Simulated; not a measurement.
# Charge state −1 of P_Si in SiO2 (P3_121), part 2 of 2

How does the lattice of SiO2 (P3_121) respond to P_Si at charge −1, and which states lie at the filling edge? The model is a cell of 72 host atoms with 1 Si taken out and 1 P put in.

Plane-wave PAW DFT, r2SCAN; relaxation and single points of a defect supercell at fixed charge in a uniform background.

So far: The structure; Relaxing the atoms, r2SCAN.

## Step 2: Relaxing the atoms, r2SCAN (continued)

Level of this step: plane-wave PAW DFT, r2SCAN; relaxation of all atoms of a defect supercell at fixed charge in a uniform background; PAW set soft_1.

The steps of the relaxation (22 of 30):

| step | energy less that of the first step (eV) | largest force component (eV/Å) |
| --- | --- | --- |
| 1 | 0.0000 | 4.5637 |
| 2 | -1.7944 | 2.7975 |
| 4 | -4.8942 | 1.3277 |
| 5 | -5.0264 | 2.6826 |
| 7 | -5.7303 | 1.3060 |
| 8 | -5.8458 | 1.2080 |
| 9 | -6.2142 | 0.9451 |
| 11 | -6.5305 | 0.7173 |
| 12 | -6.6476 | 0.8110 |
| 13 | -6.7555 | 0.8328 |
| 15 | -6.8453 | 0.5640 |
| 16 | -6.9698 | 0.3649 |
| 18 | -7.0316 | 0.4358 |
| 19 | -7.0591 | 0.1885 |
| 20 | -7.0637 | 0.0644 |
| 22 | -7.0704 | 0.0470 |
| 23 | -7.0719 | 0.0564 |
| 24 | -7.0726 | 0.0742 |
| 26 | -7.0739 | 0.0723 |
| 27 | -7.0734 | 0.0799 |
| 29 | -7.0753 | 0.0343 |
| 30 | -7.0755 | 0.0128 |

Relaxation steps 25, 27 were tried and not accepted.

The atoms that moved most (Å, from the sites as typed, ahead of the random displacement):

```
atom      dx      dy      dz  length
 O14   0.616  -0.159   0.816   1.034
  O4   0.123  -0.330  -0.353   0.499
 O35  -0.283   0.143   0.303   0.439
 O34   0.323  -0.197  -0.180   0.419
 P10  -0.263   0.208   0.037   0.338
 O16  -0.080  -0.086  -0.305   0.327
 O31   0.069   0.271   0.019   0.281
 O17  -0.054   0.156  -0.213   0.269
```

The largest force component ends at 0.0128 eV/Å, within the tolerance of 0.02 eV/Å. The energy fell by 7.08 eV, counted from the randomly displaced start.

Neighbours of P10 at the end:

| atom | distance (Å) |
| --- | --- |
| O16 | 1.653 |
| O9 | 1.653 |
| O14 | 1.780 |
| O4 | 1.970 |
| Si30 | 2.770 |
| Si2 | 2.923 |
| Si38 | 3.109 |
| Si12 | 3.156 |

## Step 3: Single point

The relaxed structure is kept and the sampling changed to a 2×2×2 shifted mesh. This run also reports how far each state near the gap is spread.

The sampling is now a 2×2×2 shifted mesh.

File qm1.point/input.yaml:

```yaml
crystal:
  checkpoint: "../qm1.relax.run"
  host: checkpoint
total_charge: -1
basis:
  ecutwfc: 500
  xc_grid: 2
hamiltonian:
  xc: r2scan
  pseudopotentials: { kind: paw, paw: { folder: soft_1 } }
kpoints:
  mp_grid: { grid: [2, 2, 2], shift: [0.5, 0.5, 0.5] }
scf:
  occupations: { method: fermi_dirac, width: 0.01 }
  max_iter: 100
output:
  forces: true
  eigenvalues: true
  charged_corrections:
    epsilon: [2.49, 2.49, 2.52]
    static_epsilon: [4.64, 4.64, 4.86]
    defect_position: [0.265514, 0.265514, 0.5]
  eigenstates: { localisation: true }
  populations: true
  band_densities: [{ bands: [v1, v1] }, { bands: [c1, c1] }]
  write_density: true
  write_potential: true
  volumetric_format: npy
checkpoint:
  read: "../qm1.relax.run"
  write: "../qm1.point.run"
  compress: false
  write_wavefunctions: false
  write_every: 100000
```

Command:

```bash
dft run input.yaml --threads 4 --pin off --max-ram 15073MiB --backend cpu --events-out ev --progress --plain --runs-dir out
```

Numbers of over 12 decimals in the logs are rounded to 6 here.

Log:

```text
[...]
crystal.checkpoint: the structure is that of <dir>, a `relax` run, at its step 30: its result, under r2scan at a charge of -1 e; 72 atoms read, 0 with a starting moment; crystal.structure_sha256 for this input is
[...]
Crystal: 72 atoms, lattice volume = 908.797 Å³
Basis set: ecut = 500 eV, 23025 PW (Γ), exchange–correlation on 144×144×160 points (8 copies of the dense FFT grid, shifted against one another)
Bands: 265, of which v1, the nominal top of the filled ones, is band 193 counted from 1 (192 counted from 0)
Symmetry: 1 space group operations
[...]
k-points: 4 of 8 (time reversal used)
[...]
Stability of the state it starts from, as read at its close in the unpolarized treatment: not read negative (Ritz values of 1 − χ₀K, real part plus size of imaginary part, from 0.95 to 1.1, by its mixing steps under no symmetry)
[...]
SCF iter   5: F=-42830.573455 eV  HF=-42830.573455 eV  |F-HF|=1.13e-8  |Δ(HF+E_count)|=   2.35e-8  Δρ=1.84e-6  dr2=2.42e-8  dr2_τ=2.87e-9  ethr=2.59e-11  ⟨swp⟩=15.8  Hψ=8195  notcnv=0
SCF 1 converged in 5 iterations: F = -42830.573455 eV  dr2 = 2.42e-8
[...]
SCF converged after 5 iterations
Free energy (F): -42830.573455 eV
[...]
Internal energy: -42830.573455 eV  (E = F + TS)
E sigma→0 (E₀):  -42830.573455 eV
Fermi energy:    7.335807 eV
[...]
--- Forces (eV/Å), atoms counted from 1 ---
  atom   1  Si     0.00159176    -0.00208928     0.00587036
  atom   2  Si    -0.00152064    -0.00137681    -0.00157355
  [... 1 atom left out ...]
  atom   4  O     -0.00711234     0.00910475     0.02014418
  [... 3 atoms left out ...]
  atom   8  O      0.00711282     0.00190213     0.00072795
  atom   9  O     -0.00279878     0.00221707     0.00737226
  atom  10  P      0.02396745    -0.00779252    -0.01605769
  [... 1 atom left out ...]
  atom  12  Si     0.00156462     0.00413615     0.00535869
  [... 1 atom left out ...]
  atom  14  O     -0.00844352    -0.00069350    -0.01457281
  [... 1 atom left out ...]
  atom  16  O     -0.00598730    -0.00099059    -0.00193041
  [... 13 atoms left out ...]
  atom  30  Si    -0.00866286    -0.00333241    -0.00064638
  [... 7 atoms left out ...]
  atom  38  Si    -0.00186278    -0.00125111    -0.00125081
  [... 34 atoms left out ...]
  max |Σ_I F_I| component: 2.07e-3 eV/Å
[...]
F Makov-Payne    = n/a  (the rows are of the electrons' constant alone; dft place-levels tells what screens the charge)
[...]
--- Band table (eV) ---
[...]
[... further k-points left out ...]
--- Löwdin populations: 72 sites ---
  site symbol       q [e]
     0     Si      2.2058
     1     Si      2.2648
  [... 1 atom left out ...]
     3      O      6.8207
  [... 3 atoms left out ...]
     7      O      6.7909
     8      O      6.7453
     9      P      3.7147
  [... 1 atom left out ...]
    11     Si      2.2303
  [... 1 atom left out ...]
    13      O      6.7754
  [... 1 atom left out ...]
    15      O      6.7450
  [... 13 atoms left out ...]
    29     Si      2.2604
  [... 7 atoms left out ...]
    37     Si      2.2227
  [... 34 atoms left out ...]
  spilling = 0.013743 (of n_electrons = 386.000000)
--- Band densities, each state counted as filled ---
  window                                       electrons  max residual (eV)  cut levels
  bands: [v1, v1]                               2.000000             1.8e-9           0
  bands: [c1, c1]                               2.000000             1.6e-4           0
```

The job ended after 1.7 min (4 threads of Arm Neoverse V2, shared host; peak memory 5.4 GiB; 6.9 min of CPU time).

In the SCF lines HF is the Harris–Foulkes energy and dr2 the Hartree energy of the density residual, in eV; the loop may stop once dr2 is under the threshold and the program's other checks hold. Hψ counts applications of the Hamiltonian.

Under r2SCAN at a 2×2×2 shifted mesh the largest force component on this structure is 0.02 eV/Å.

States next to the filling edge at the first k-point, on the run's own zero (eigenstates.tsv). The participation number counts the atoms that a state is spread over, of 72; bands count from 0.

```csv
spin,band,energy (eV),occupation,participation,largest share on,share
both,187,1.977,2.00,21.8,O45,0.10
both,188,2.003,2.00,26.4,O9,0.11
both,189,2.099,2.00,14.1,O44,0.16
both,190,2.482,2.00,3.7,O14,0.49
both,191,3.093,2.00,2.1,O4,0.67
both,192,5.599,2.00,3.9,P10,0.40
both,193,9.437,0.00,63.6,O58,0.02
both,194,9.877,0.00,10.7,P10,0.28
both,195,10.065,0.00,54.0,O32,0.03
both,196,10.381,0.00,38.6,P10,0.10
both,197,10.541,0.00,46.4,P10,0.08
```

Under r2SCAN at the first k-point of a 2×2×2 shifted mesh, the highest filled state is spread over 4 of 72 atoms, and the lowest empty one, 3.84 eV above it, is spread over 64 of 72 atoms.

Löwdin populations of the atoms near the centre, and their excess over far atoms of the same element, which can also hold differences between inequivalent host sites (the log counts sites from 0):

| atom | distance from the centre (Å) | electrons | excess |
| --- | --- | --- | --- |
| P10 | 0.34 | 3.715 | - |
| O9 | 1.44 | 6.745 | -0.051 |
| O16 | 1.48 | 6.745 | -0.051 |
| O14 | 1.90 | 6.775 | -0.021 |
| O4 | 1.94 | 6.821 | 0.025 |
| Si38 | 2.86 | 2.223 | 0.017 |
| Si12 | 2.93 | 2.230 | 0.024 |
| Si30 | 3.03 | 2.260 | 0.054 |

Smooth density of the highest filled band in the ac plane at fractional y = 0.266, through the centre, with atoms of Si and O and P within 0.45 Å of it.

Ten steps, logarithmic in the rise over the least value, from '0' (0.00 Å⁻³) to '9' (0.28 Å⁻³), each cell a mean:
```
0000000000000000000000000000
0000000000000000000000000000
0000000000000000000000000000
0000000000000000000000000000
0000000000000000000000000000
0000000000000000000000000000
0000000000000000000000000000
0000000000000000000000000000
0012210000000000000000000000
1235553110000000000000000000
1357886210000000000000000000
1368997321001110000000000000
0247897422234320000000000231
0013454312334421011000011232
0124553101201220010000001100
0124553100000000000000000000
0001110000000000000000000000
0000000000000000000000000000
0000000000000000000000000000
0000000000000000000000000000
0000000000000000000000000000
0000000000000000000000000000
0000000000000000000000000000
0000000000000000000000000000
```
Columns run along a (9.8 Å), rows up along c (10.8 Å). Atoms in or near the plane, at fractional coordinates: Si at (0.26, 0.00), Si at (0.00, 0.32), O at (0.42, 0.45), P at (0.25, 0.50), Si at (0.99, 0.83), O at (0.42, 0.93), Si at (0.75, 0.00), Si at (0.49, 0.34), O at (0.63, 0.40), O at (0.92, 0.43), Si at (0.77, 0.50), Si at (0.50, 0.83), O at (0.92, 0.94).

Smooth density of the lowest empty band in the ac plane at fractional y = 0.266, through the centre, with atoms of Si and O and P within 0.45 Å of it.

Ten steps, logarithmic in the rise over the least value, from '_' (0.02 × 1e-2 Å⁻³) to '@' (2.53 × 1e-2 Å⁻³), each cell a mean:
```
--==--::..::------..++##**::::====------====--..##%%**..
====::--++--::====..##@@%%==::==--::==::--====--%%@@%%--
====::==**++..----..==**++..--==----**==..====..++**==::
====--..::....------::::------==--..::..::==++==--======
::--==--::::::--======++++++--::----::--==++++++++****==
..::--------------======++==--::::----==++++++++++++++--
....::----------------====--::....--====++++++++++++--..
....::----::::::::::--------::::----================--::
----======--::....::::----------==========----========--
====++******++::..::::::----======++++==========++======
====**##%%@@##==::::::..::--====++++++++++==++++++==----
--==++##@@@@##----::__....::--========++========--::....
..--==**####++==--..::****--====::..::..::----__++##**..
::--------======--__==##**==++==::**%%**..====..##@@%%::
--++==::____......__::::::--++==::##%%**..--==..==##++..
======::....__..::::----==--====----==::..--==--::..::::
------::......::----==++++==--====--::--==========------
::..::::::::::----========--::--======++++++++======--::
......::----------======--::..::--==++++++++++====--::..
____..------------======----::--==++++++++==========--..
------====--------==============++++++================--
==============--====++++++++++++++++++++====++++++++====
==++++++++++======++++======++++++++++++++++****++======
========++++==--====--....::==++++++++++====++==::....::
```
Columns run along a (9.8 Å), rows up along c (10.8 Å). Atoms in or near the plane, at fractional coordinates: Si at (0.26, 0.00), Si at (0.00, 0.32), O at (0.42, 0.45), P at (0.25, 0.50), Si at (0.99, 0.83), O at (0.42, 0.93), Si at (0.75, 0.00), Si at (0.49, 0.34), O at (0.63, 0.40), O at (0.92, 0.43), Si at (0.77, 0.50), Si at (0.50, 0.83), O at (0.92, 0.94).

Valence density in the ac plane at fractional y = 0.266, through the centre, with atoms of Si and O and P within 0.45 Å of it. It is the smooth field of the valence electrons, not physical close to the nuclei.

Ten steps, logarithmic in the rise over the least value, from '0' (0.0 e/Å³) to '9' (6.5 e/Å³), each cell a mean:
```
3223454235787531234432468985
4346765446899643456653468996
3357775334677643567643346775
2345653212345423455431123443
3433321000123233333210001223
5542100000012344431000000124
5432100000011244421000000123
3321001111000122210001100012
1110112221000001100122210001
0001233432100000001233321000
0012344443221100001233332211
1113453345554310123332234543
3213454456787522345543357886
4223444446887534578764358998
4334444323566434689753246886
3234543211233223566532123454
3333332100123333333210001233
5543211000013444311000000124
5542100000012344210000000124
4431000110001232100001000023
2211011221000011000122210001
0000123332100000001233321000
0000123333211000012333322211
1001232223444210012322345543
```
Columns run along a (9.8 Å), rows up along c (10.8 Å). Atoms in or near the plane, at fractional coordinates: Si at (0.26, 0.00), Si at (0.00, 0.32), O at (0.42, 0.45), P at (0.25, 0.50), Si at (0.99, 0.83), O at (0.42, 0.93), Si at (0.75, 0.00), Si at (0.49, 0.34), O at (0.63, 0.40), O at (0.92, 0.43), Si at (0.77, 0.50), Si at (0.50, 0.83), O at (0.92, 0.94).

## Step 4: Summary of results

```
charge                                                                 : −1
total moment                                                           : none, the run has no spin polarisation
energy gained in the first finished relaxation of this state as set up : 7.08 eV, from the randomly displaced start
largest displacement from the ideal sites                              : 1.03 Å
neighbours of P10                                                      : O 1.65, O 1.65, O 1.78, O 1.97, Si 2.77, Si 2.92 Å
move of P10 off its site                                               : 0.34 Å
highest filled state at the first k-point                              : spread over 4 of 72 atoms
lowest empty state at the first k-point                                : 3.84 eV above it, spread over 64 of 72 atoms
```

What this shows: At charge −1 the cell relaxes by 7.08 eV from its start (a figure that depends in part on that start) in its first finished relaxation; after the last one (r2SCAN) atoms stand up to 1.03 Å from the ideal sites; at the first k-point the highest filled state is spread over 4 of 72 atoms and the lowest empty one lies 3.84 eV above it. The energy fell by 7.076 eV from the randomly displaced start; against the sites as typed, O14 ends farthest off, by 1.03 Å. Atoms in the farther half of the cell moved by 0.11 Å (median): the host may distort by itself, the coarse k-points may move its atoms, or the cell is too small for the defect's strain, so these moves and energies may not be those of an isolated defect. Keep in mind: r2SCAN makes the gap too small and tends to spread out bound carriers.

[Logs are printed without paths, hosts, clocks, repeated set-up lines and the standing remarks that a program may print on its own settings, such as how far it seeks lower states.]

[Hosts, paths, dates, database ids (printed as entryN), source tags and the programs' standing remarks are cut or masked in the printed files.]

[A defect's name tells the site on which it was built; relaxed atoms can leave that site.]

[For some hosts the program warned that the k-mesh of the response run may be too coarse for force constants and the static dielectric constant; such warnings are not shown here.]
